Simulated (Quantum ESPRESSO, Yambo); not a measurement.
# Excitons of LiBr (Fm-3m) on ever denser meshes, part 3 of 3

Wanted: excitons and ε₂ of LiBr (Fm-3m), with cost.

Quantum ESPRESSO 7.5 and Yambo 5.3.0; PBE and many-body steps on it, plane waves. Known limits of the many-body steps: not at the basis limit; no spin-orbit coupling in some runs; coarse k mesh; bindings not settled in the k mesh.

So far. Step 8 (Empty states on the mesh, 6×6×6 mesh, 38 bands): On this mesh the gap is 4.761 eV. Step 10 (k mesh (6×6×6)): The lowest state lies at 7.020 eV, 0.638 eV under the direct gap.

## 11. Empty states on the mesh, 8×8×8 mesh, 38 bands

This step: Quantum ESPRESSO 7.5; DFT, PBE with spin-orbit coupling, plane waves, norm-conserving pseudopotentials.

File pw.in:

```
&control
  calculation = 'nscf'
  prefix = 'x'
  outdir = 'o'
  pseudo_dir = 'pseudo'
/
&system
  ibrav = 0
  nat = 2
  ntyp = 2
  ecutwfc = 76.0
  nbnd = 38
  force_symmorphic = .true.
  noncolin = .true.
  lspinorb = .true.
/
&electrons
  conv_thr = 1e-9
  electron_maxstep = 80
  diago_full_acc = .true.
  diago_thr_init = 5e-6
/
ATOMIC_SPECIES
  Li 6.94 Li.upf
  Br 79.904 Br.upf
CELL_PARAMETERS angstrom
  0.0000000000 2.7506500000 2.7506500000
  2.7506500000 0.0000000000 2.7506500000
  2.7506500000 2.7506500000 0.0000000000
ATOMIC_POSITIONS crystal
  Li 0.0000000000 0.0000000000 0.0000000000
  Br 0.5000000000 0.5000000000 0.5000000000
K_POINTS automatic
  8 8 8 0 0 0
```

Run with:

```console
$ OMP_NUM_THREADS=1 mpirun -n 4 pw.x -nk 4 -in pw.in > pw.out
```

The log of the run:

```text
[banner, memory and clock lines left out]
Program PWSCF v.7.5 starts

     Atomic positions and unit cell read from directory:
     o/x.save/

     Message from routine setup:
     using ibrav=0 with symmetry is DISCOURAGED, use correct ibrav instead

     G-vector sticks info

     bravais-lattice index     =            0
     lattice parameter (alat)  =       7.3510  a.u.
     unit-cell volume          =     280.8876 (a.u.)^3
     number of atoms/cell      =            2
     number of atomic types    =            2
     number of electrons       =        20.00
[...]
k = 0.0884 0.0884-0.0884 (  3143 PWs)   bands (ev):

[...]
16.3117  16.3117  18.7817  18.7817  18.8020  18.8020

          k = 0.1768 0.1768-0.1768 (  3134 PWs)   bands (ev):

[...]
3.4019   3.4019   3.7275   3.7275   9.6624   9.6624  12.8959  12.8959
    12.8961  12.8961  13.4319  13.4319  16.0601  16.0601  16.0674  16.0674
    16.6890  16.6890  21.4906  21.4906  21.5221  21.5221

          k = 0.2652 0.2652-0.2652 (  3148 PWs)   bands (ev):

     [... further k-points ...]

     highest occupied, lowest unoccupied level (ev):     3.8688    8.6300

     XML data file, pseudopotentials, collected wavefunctions
```

The job ended after 15 s (4 MPI ranks of Arm Neoverse V1, shared host; peak memory 0.32 GiB; 59 s of CPU time).

Numbers from this step:

```yaml
gap: 4.761 eV
k_of_the_valence_top: 0, 0, 0
k_of_the_conduction_bottom: 0, 0, 0
least_direct_gap: 4.761 eV
k_points_computed: 29
lowest_point_of_the_top_converged_band_above_the_valence_top: 13.06 eV
```

On this mesh the gap is 4.761 eV.

## 12. Conversion and set-up

This step: Yambo 5.3.0; conversion and set-up on PBE with spin-orbit coupling, plane waves, norm-conserving pseudopotentials.

Run with:

```console
$ (cd o/x.save; p2y > p2y.log; mv SAVE ../..); yambo > setup.log
```

The log of the run:

```text
 Yambo, version 5.3.0

 [02] CORE Variables Setup
 =========================

  [02.01] Unit cells
  ==================

  Cell kind             :  FCC
  Atoms in the cell     :  Li  Br
  number of Li atoms    :  1
  number of Br atoms    :  1

  List of atomic masses
  Mass of Li    :  6.940000
  Mass of Br    :  79.90400

  List of atomic coordinates    : [cc]
  Li1       :  0.000000  0.000000  0.000000  order 1
  Br1       :  5.197975  5.197975  5.197975  order 2

  Alat factors          :  5.197975  5.197975  5.197975 [a.u.]
  Direct lattice volume :  280.8876 [a.u.]
[...]
Q [ 1]         [rlu]:  0.000000  0.000000  0.000000
 Q [ 2]         [rlu]: -0.48872E-17 -0.48872E-17  0.12500
 Q [ 3]         [rlu]: -0.97745E-17 -0.97745E-17  0.25000
[...]
Q [ 8]         [rlu]: -0.97745E-17  0.12500      0.37500
 Q [ 9]         [rlu]: -0.19456E-16  0.12500      0.50000
 Q [10]         [rlu]:  0.19549E-16  0.12500     -0.37500
     [... 17 further rows ...]
 Q [28]         [rlu]:  0.125000 -0.500000 -0.375000
 Q [29]         [rlu]:  0.250000 -0.500000 -0.250000

  [03.01] X indexes
  =================

   [03.01.01] Sigma indexes
   ========================

 [06] Game Over & Game summary
```

## 13. k mesh (8×8×8)

This step: Bethe-Salpeter equation on PBE with a scissors shift with spin-orbit coupling, plane waves, norm-conserving pseudopotentials.

File bse7.in:

```
optics
bss
bse
em1s
dipoles
rim_cut
RandQpts= 1000000
RandGvec= 1 RL
Chimod= "HARTREE"
BSKmod= "SEX"
BSEmod= "resonant"
BSSmod= "d"
BSENGexx= 20 Ry
BSENGBlk= 4 Ry
% BSEQptR
 1 | 1 |
%
% BSEBands
 17 | 22 |
%
% BEnRange
 0 | 10 | eV
%
% BDmRange
 0.1 | 0.1 | eV
%
BEnSteps= 101
% BLongDir
 1 | 0 | 0 |
%
% BndsRnXs
 13 | 38 |
%
NGsBlkXs= 4 Ry
% LongDrXs
 1 | 1 | 1 |
%
% KfnQP_E
 2.896 | 1.0 | 1.0 |
%
WRbsWF
FFTGvecs= 34 Ry
```

Run with:

```console
$ OMP_NUM_THREADS=2 mpirun -n 2 yambo -F bse7.in -J bse7 -C bse7 > bse7.log
```

The log of the run:

```text
 Yambo, version 5.3.0

 [02] CORE Variables Setup
 =========================

  [... cell, symmetries and grids as in the set-up ...]

  [02.05] Energies & Occupations
  ==============================

  [X] === General ===
  [X] Electronic Temperature                        :  0.000000  0.000000 [eV K]
  [X] Bosonic    Temperature                        :  0.000000  0.000000 [eV K]
  [X] Finite Temperature mode                       : no
  [X] El. density                                   :  0.48050E+24 [cm-3]
  [X] Fermi Level                                   :  3.868825 [eV]

  [X] === Gaps and Widths ===
  [X] Conduction Band Min                           :  4.761196 [eV]
  [X] Valence Band Max                              :  0.000000 [eV]
  [X] Filled Bands                                  :  20
  [X] Empty Bands                                   :   21   38
  [X] Direct Gap                                    :  4.761196 [eV]
  [X] Direct Gap localized at k                     :  1
  [X] Indirect Gap                                  :  4.761196 [eV]
  [X] Indirect Gap between kpts                     :  1  1
  [X] Last valence band width                       :  1.288414 [eV]
  [X] 1st conduction band width                     :  3.071306 [eV]

 [03] Transferred momenta grid and indexing
 ==========================================

 [BZ sampling] Q-grid is User defined and/or read from the database

 IBZ Q-points                                      :  29
 BZ  Q-points                                      :   512

 K/Q-points units:
 rlu = crystal or reduced units; cc = cartesian coordinates; iku = interal k-units

 Q [ 1]         [rlu]:  0.000000  0.000000  0.000000
 Q [ 2]         [rlu]: -0.48872E-17 -0.48872E-17  0.12500
[...]
X matrix size                                    :   51
  X band range                                     :   13   38
  X e/h energy range                               : -1.000000 -1.000000 [eV]
  X Time ordering                                  : T
  X Hxc Kernel                                     : HARTREE
  X Drude frequency                                :  0.000000  0.000000
  X poles                                          :  100.0000 [o/o]
  RL vectors in the sum                            :   965
  [r,Vnl] included                                 : yes
  Field direction                                  :  0.577350E-5  0.577350E-5  0.577350E-5
  BZ energy Double Grid                            : no
  BZ energy DbGd points                            : 0
  BZ Q point size factor                           : -1.000000
  X Optical Averaged directions                    : none

 [08] Bethe Salpeter Equation driver
 ===================================

  [08.01] Bethe Salpeter Equation @q1
  ===================================

   [08.01.01] Transition pre-analysis @q1
   ======================================

   [08.01.02] Transition Groups build-up @q1
   =========================================

   [BSK] Transition groups (total):   58
   [BSK] Size (resonant):   4096
   [BSK]         (total):   4096
   [BSK] N. of matrices :  1

   [08.01.03] Loading Dipoles @q1
   ==============================

   [08.01.04] Independent Particles properties @q1
   ===============================================

   ==========================================================

   [BSE] Exchange components :   459
   [BSE] Correlation components :    51   331

    [08.01.05.01] Screened interaction header I/O
    =============================================

    [08.01.05.02] Main kernel loop
    ==============================

    [08.01.05.03] Wave-Function Phases
    ==================================

    [BSE] WF phases found       :  38.19444 [o/o]

   [08.01.06] BSE solver(s) @q1
   ============================

   [08.01.07] Diago Solver @q1
   ===========================

 [11] Game Over & Game summary
```

This step gave:

- transitions in the window: 4096
- direct gap of the transition levels: 7.657 eV
- lowest state: 7.131 eV
- first strong exciton (over a fiftieth of the strongest listed): 7.157 eV
- binding of the lowest state below the direct gap: 0.5257 eV
- Coulomb term of one mesh cell: 0.4713 eV

The binding is 1.1 times the screened Coulomb term of one mesh cell (0.47 eV), so it is not shown settled.

The lowest state lies at 7.131 eV, 0.526 eV under the direct gap.

The window of bands is narrower than in the first exciton run, so this row is not like for like with it.

## 14. Spectrum in a wider window

File bse8.in:

```
optics
bss
bse
em1s
dipoles
rim_cut
RandQpts= 1000000
RandGvec= 1 RL
Chimod= "HARTREE"
BSKmod= "SEX"
BSEmod= "resonant"
BSSmod= "h"
BSENGexx= 20 Ry
BSENGBlk= 4 Ry
% BSEQptR
 1 | 1 |
%
% BSEBands
 17 | 28 |
%
% BEnRange
 0 | 13 | eV
%
% BDmRange
 0.1 | 0.1 | eV
%
BEnSteps= 131
% BLongDir
 1 | 0 | 0 |
%
% BndsRnXs
 13 | 38 |
%
NGsBlkXs= 4 Ry
% LongDrXs
 1 | 1 | 1 |
%
% KfnQP_E
 2.896 | 1.0 | 1.0 |
%
BSHayTrs= -0.02
FFTGvecs= 34 Ry
```

Run with:

```console
$ OMP_NUM_THREADS=2 mpirun -n 2 yambo -F bse8.in -J bse8,bse7_W -C bse8 > bse8.log
```

The log of the run:

```text
 Yambo, version 5.3.0

 [02] CORE Variables Setup
 =========================

  [... cell, symmetries and grids as in the set-up ...]

  [02.05] Energies & Occupations
  ==============================

  [X] === General ===
  [X] Electronic Temperature                        :  0.000000  0.000000 [eV K]
  [X] Bosonic    Temperature                        :  0.000000  0.000000 [eV K]
  [X] Finite Temperature mode                       : no
  [X] El. density                                   :  0.48050E+24 [cm-3]
[...]
============================

   [08.01.07] Haydock Solver in the optics basis @q1 using the hermitian scheme
   ============================================================================

   Accuracy (requested)      : -0.020000 [o/o]

   [WARNING] [EPS_extend] Possible inaccuracy in the EPS prolungation

   [WARNING] [EPS_extend] Possible inaccuracy in the EPS prolungation

   [WARNING] [EPS_extend] Possible inaccuracy in the EPS prolungation

[...]
[WARNING] [EPS_extend] Possible inaccuracy in the EPS prolungation

   [WARNING] [EPS_extend] Possible inaccuracy in the EPS prolungation
   Iterations                :   85

 [11] Game Over & Game summary
```

Numbers from this step:

```yaml
transitions_in_the_window: 16384
direct_gap_of_the_transition_levels: 7.657 eV
```

The ε₂ has structure finer than the step of the table below, so its rows give means over 0.5 eV, whole bins alone (the curve runs from 0 to 13 eV). Peaks (eV: height): BSE 7.10: 6.07, 7.50: 9.37, 7.90: 12.7, 8.70: 5.78, 9.50: 8.73, 10.50: 8.00; no electron-hole interaction 9.40: 6.90, 10.40: 9.07, 11.30: 7.58, 11.90: 7.59.

Field along x; broadening 0.1 eV; transition window only. Limits: finite bands, cutoff and mesh; exciton not shown settled in the k mesh. ε₂ against photon energy; means over each step:

```csv
photon energy (eV),BSE,no electron-hole interaction
0.5,0.0127,0.00835
1.0,0.0145,0.00924
1.5,0.0166,0.0103
2.0,0.0192,0.0115
2.5,0.0226,0.0130
3.0,0.0270,0.0148
3.5,0.0329,0.0170
4.0,0.0412,0.0198
4.5,0.0532,0.0233
5.0,0.0722,0.0280
5.5,0.106,0.0345
6.0,0.176,0.0437
6.5,0.408,0.0582
7.0,3.22,0.0857
7.5,6.02,0.215
8.0,9.62,0.496
8.5,5.08,1.53
9.0,4.28,2.75
9.5,5.77,5.10
10.0,2.92,5.13
10.5,6.04,7.51
11.0,3.69,5.65
11.5,2.72,6.76
12.0,2.06,6.69
12.5,1.33,5.11
```

## 15. The runs together

```csv
run,mesh,transitions,broadening (eV),direct gap (eV),lowest state (eV),binding (eV),mesh cell's term (eV),tallest peak (eV),height
excitons,4×4×4,768,0.1,7.657,6.760,0.897,0.893,7.60,13.5
k mesh (6×6×6),6×6×6,1728,0.1,7.657,7.020,0.638,0.625,8.00,10.3
k mesh (8×8×8),8×8×8,4096,0.1,7.657,7.131,0.526,0.471,8.00,9.63
spectrum in a wider window,8×8×8,16384,0.1,7.657,-,-,-,7.90,12.7
```

## 16. What came out

| Quantity | Value |
| --- | --- |
| excitons | lowest state 6.760 eV (not settled in the k mesh) |
| k mesh (6×6×6) | lowest state 7.020 eV (not settled in the k mesh) |
| k mesh (8×8×8) | lowest state 7.131 eV (not settled in the k mesh) |
| spectrum in a wider window | tallest peak 7.9 eV |

On the 4×4×4 mesh the lowest exciton lies at 6.760 eV, 0.897 eV below the direct gap; one cell of the mesh carries a screened Coulomb term of 0.89 eV, so this binding is not shown settled. That state is dark or weak; the first strong one lies at 6.793 eV. Bindings below are those of the lowest state. Between the two densest meshes the binding falls by 0.73 of the fall in the mesh cell's term (the screened Coulomb energy of a charge repeated on the supercell that the mesh stands for). The binding is still 1.1 times that term, so the mesh does not resolve the exciton and no limit can be drawn. k mesh (6×6×6), against «excitons (4×4×4)»: the lowest state moves by +0.260 eV (keys changed: BSEBands, the mesh and the band window). k mesh (8×8×8), against «k mesh (6×6×6)»: the lowest state moves by +0.112 eV. Spectrum in a wider window, against «k mesh (8×8×8)»: the tallest peak goes from 8.00 eV to 7.90 eV (keys changed: BSEBands, BSSmod, BSHayTrs, BEnRange, BEnSteps and the band window). Lines within a few meV of each other can be one level split by numerical noise, or distinct levels. Screening is static and electronic alone, and only transitions inside the band window count. The 4×4×4 mesh is coarse for this cell, which bears on the long-range parts of exchange and screening.

[Paths, hosts, dates, memory and timing lines, banners, echoed tables and standing remarks are left out of the program output.]

[Logs are printed without paths, hosts, clocks, repeated set-up lines and the standing remarks that a program may print on its own settings, such as how far it seeks lower states.]

[Runs of the session that timed out or met a known fault of the program may be left out.]

[Hosts, paths, dates, database ids (printed as entryN), source tags and the programs' standing remarks are cut or masked in the printed files.]
